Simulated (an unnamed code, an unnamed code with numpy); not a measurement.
# BN: band edges against volume, part 3 of 3

How do the gap and the masses of BN follow its volume? The cell was relaxed beforehand at this level; its volume lies 1.4 % under that of the starting entry.

unnamed code; DFT r2SCAN, scalar-relativistic, plane waves, PAW; PAW set soft_1.

So far, gap on the ground-state mesh (eV): step 2 (tighter thresholds) 4.99; step 12 (band edges, V/V0 = 1.04) 4.94; step 14 (band edges, V/V0 = 0.94) 5.07; step 16 (band edges, V/V0 = 1.06) 4.92; step 18 (band edges, V/V0 = 0.91) 5.11.

**19. Cell, V/V0 = 0.88**

The cell differs from the one that the last finished run ended in (a 2.473 → 2.445 Å, b 2.473 → 2.445 Å, c 2.473 → 2.445 Å).

input.yaml

```yaml
crystal:
  lattice:
    - [0.0, 1.7291596645, 1.7291596645]
    - [1.7291596645, 0.0, 1.7291596645]
    - [1.7291596645, 1.7291596645, 0.0]
  atoms:
    - { symbol: B, position: [0.0, 0.0, 0.0] }
    - { symbol: "N", position: [0.25, 0.25, 0.25] }
kpoints:
  mp_grid: { grid: [8, 8, 8] }
hamiltonian:
  xc: r2scan
  pseudopotentials: { kind: paw, paw: { folder: soft_1 } }
scf:
  occupations: { method: gaussian, width: 0.02 }
output:
  forces: true
  stress: true
  eigenvalues: true
```

The run is started by

```sh
> dft run input.yaml --threads 4 --pin off --max-ram 9216MiB --backend cpu --events-out ev --progress --plain --runs-dir out
```

Numbers of over 12 decimals in the logs are rounded to 6 here.

Log:

```text
[...]
Crystal: 2 atoms, lattice volume = 10.340 Å³
Basis set: ecut = 500 eV, 259 PW (Γ), exchange–correlation on 72×72×72 points (64 copies of the dense FFT grid, shifted against one another)
Bands: 8, of which v1, the nominal top of the filled ones, is band 4 counted from 1 (3 counted from 0)
Symmetry: 24 space group operations
[...]
k-points: 29 of 512 (time reversal used)
[...]
Free energy (F): -543.758059 eV
[...]
Internal energy: -543.758059 eV  (E = F + TS)
E sigma→0 (E₀):  -543.758059 eV
Fermi energy:    15.831067 eV
[...]
--- Stress (GPa, compression-positive) ---
       63.000089      -0.000000      -0.000000
        0.000000      63.000089       0.000000
       -0.000000       0.000000      63.000089
  P = ⅓ Tr σ = 63.0001 GPa (630.001 kbar)
--- Band table (eV; the first three rows and the last of 29) ---
[...]
[key lines of the parts left out:]
SCF converged after 7 iterations
```

Run time: 0.41 s. Hardware: 4 threads of Arm Neoverse V2, shared host; peak memory 0.26 GiB.

The pressure is 63.00 GPa.

The run ends at a pressure of 63.00 GPa.

**20. Band edges, V/V0 = 0.88**

input.yaml, the sections that differ from step 19:

```yaml
scf:
  occupations: { method: gaussian, width: 0.01 }
  n_extra_bands: 8
output:
  eigenvalues: true
  eigenstates:
    kpoints:
      - [0.0, 0.5, 0.5]
      - [0.0, 0.502201634, 0.502201634]
      - [0.002201634, 0.5, 0.502201634]
      - [0.002201634, 0.502201634, 0.5]
      - [0.001556791, 0.501556791, 0.503113581]
      - [-0.001556791, 0.501556791, 0.5]
      - [0.001556791, 0.503113581, 0.501556791]
      - [-0.001556791, 0.5, 0.501556791]
      [... 98 more points cut here ...]
checkpoint:
  read: start.run
  write: ck
  compress: false
  write_wavefunctions: false
  write_every: 100000
# crystal, kpoints, hamiltonian: as in step 19
```

Log:

```text
[...]
Crystal: 2 atoms, lattice volume = 10.340 Å³
Basis set: ecut = 500 eV, 259 PW (Γ), exchange–correlation on 72×72×72 points (64 copies of the dense FFT grid, shifted against one another)
Bands: 12, of which v1, the nominal top of the filled ones, is band 4 counted from 1 (3 counted from 0)
Symmetry: 24 space group operations
[...]
k-points: 29 of 512 (time reversal used)
[...]
Fermi energy:    15.831049 eV
[...]
--- Band table (eV; the first three rows and the last of 29) ---
  k-point 0: bands = [-9.6546, 13.2577, 13.2577, 13.2577, 23.4775, 23.4775, 23.4775, 26.6450, ... 4 higher]
  k-point 1: bands = [-9.2191, 11.1113, 12.8056, 12.8056, 24.1662, 24.1662, 24.1914, 27.7510, ... 4 higher]
  k-point 2: bands = [-7.9494, 6.9694, 11.9229, 11.9229, 25.0637, 25.2598, 25.2598, 29.7288, ... 4 higher]
  k-point 28: bands = [-2.6794, 4.6690, 4.9711, 5.5785, 24.2249, 29.2272, 29.5791, 31.0634, ... 4 higher]
[key lines of the parts left out:]
SCF converged after 2 iterations
Free energy (F): -543.758059 eV
```

Wall time 0.68 s (4 threads); peak memory 0.25 GiB; 2.2 s of CPU time.

Principal masses from central differences at 0.008 and 0.03 1/Å; none where several bands meet, where no mass tensor could be fitted or where the gap at the point is too small for a parabola. Band extrema:

```tsv
band	point	k1	k2	k3	valleys in the zone	degeneracy	E - E_VBM (eV)	direct gap there (eV)	m1 (m_e)	m2 (m_e)	m3 (m_e)	DOS mass of one valley (m_e)	conductivity mass (m_e)	non-parabolicity (1/eV)
conduction	X	0	0.5	0.5	3	1	5.147	10.95	0.284	0.284	0.828	0.406	0.364	-
valence	Γ	0	0	0	1	3	0	10.22	-	-	-	-	-	-
```

The gap is 5.147 eV, +152 meV against the first member of the series.

**21. The series**

This step: DFT r2SCAN, scalar-relativistic, plane waves, PAW; PAW set soft_1 (unnamed code with numpy post-processing).

Volume imposed; symmetry fixes shape and sites; hole masses are thermal values and scatter by a few per cent. Series, by row:

```tsv
V/V0	strain of the first free axis	strain of the second free axis	pressure (GPa)	volume (Å³/atom)	gap (eV)	VBM	CBM	electron conductivity mass (m_e)	hole conductivity mass (m_e)
0.88	-	-	63	5.17	5.147	Γ	X	0.364	0.633
0.91	-	-	43.75	5.346	5.109	Γ	X	0.367	0.633
0.94	-	-	27.07	5.523	5.071	Γ	X	0.369	0.635
0.96	-	-	17.19	5.64	5.045	Γ	X	0.371	0.639
0.98	-	-	8.2	5.758	5.02	Γ	X	0.373	0.642
1	-	-	0	5.875	4.994	Γ	X	0.375	0.648
1.02	-	-	-7.46	5.993	4.968	Γ	X	0.376	0.654
1.04	-	-	-14.27	6.11	4.943	Γ	X	0.378	0.661
1.06	-	-	-20.47	6.228	4.917	Γ	X	0.378	0.664
```

**22. What came out**

| Quantity | Value |
| --- | --- |
| V/V0 = 0.88 | gap 5.147 eV, electron conductivity mass 0.364 mₑ, pressure 63.0 GPa |
| V/V0 = 0.91 | gap 5.109 eV, electron conductivity mass 0.367 mₑ, pressure 43.8 GPa |
| V/V0 = 0.94 | gap 5.071 eV, electron conductivity mass 0.369 mₑ, pressure 27.1 GPa |
| V/V0 = 0.96 | gap 5.045 eV, electron conductivity mass 0.371 mₑ, pressure 17.2 GPa |
| V/V0 = 0.98 | gap 5.020 eV, electron conductivity mass 0.373 mₑ, pressure 8.2 GPa |
| V/V0 = 1 | gap 4.994 eV, electron conductivity mass 0.375 mₑ, pressure 0.0 GPa |
| V/V0 = 1.02 | gap 4.968 eV, electron conductivity mass 0.376 mₑ, pressure -7.5 GPa |
| V/V0 = 1.04 | gap 4.943 eV, electron conductivity mass 0.378 mₑ, pressure -14.3 GPa |
| V/V0 = 1.06 | gap 4.917 eV, electron conductivity mass 0.378 mₑ, pressure -20.5 GPa |

In words: A parabola through the 5 volumes nearest rest with the conduction minimum at X gives dE_g/dlnV = -1.28 eV at V/V0 = 1, and the pressures give a bulk modulus of 392 GPa there, so the gap moves by 3 meV/GPa. The structure type is kept, and no dislocations or phase changes relieve the strain. Masses in the series are curvatures where the edge is a single band and thermal averages where it is degenerate or crowded, so they are not all alike in kind. Semilocal functionals usually give gaps that are too small, and light masses that are too light along with them. Without spin–orbit coupling the valence top is threefold; the coupling would split off one band and change the heavy-hole masses. The PAW files were made for PBE, whichever functional acts on the valence electrons.

[Launcher and loader lines and one remark on files are left out of these logs.]

[Logs are printed without paths, hosts, clocks, repeated set-up lines and the standing remarks that a program may print on its own settings, such as how far it seeks lower states.]

[Hosts, paths, dates, database ids (printed as entryN), source tags and the programs' standing remarks are cut or masked in the printed files.]
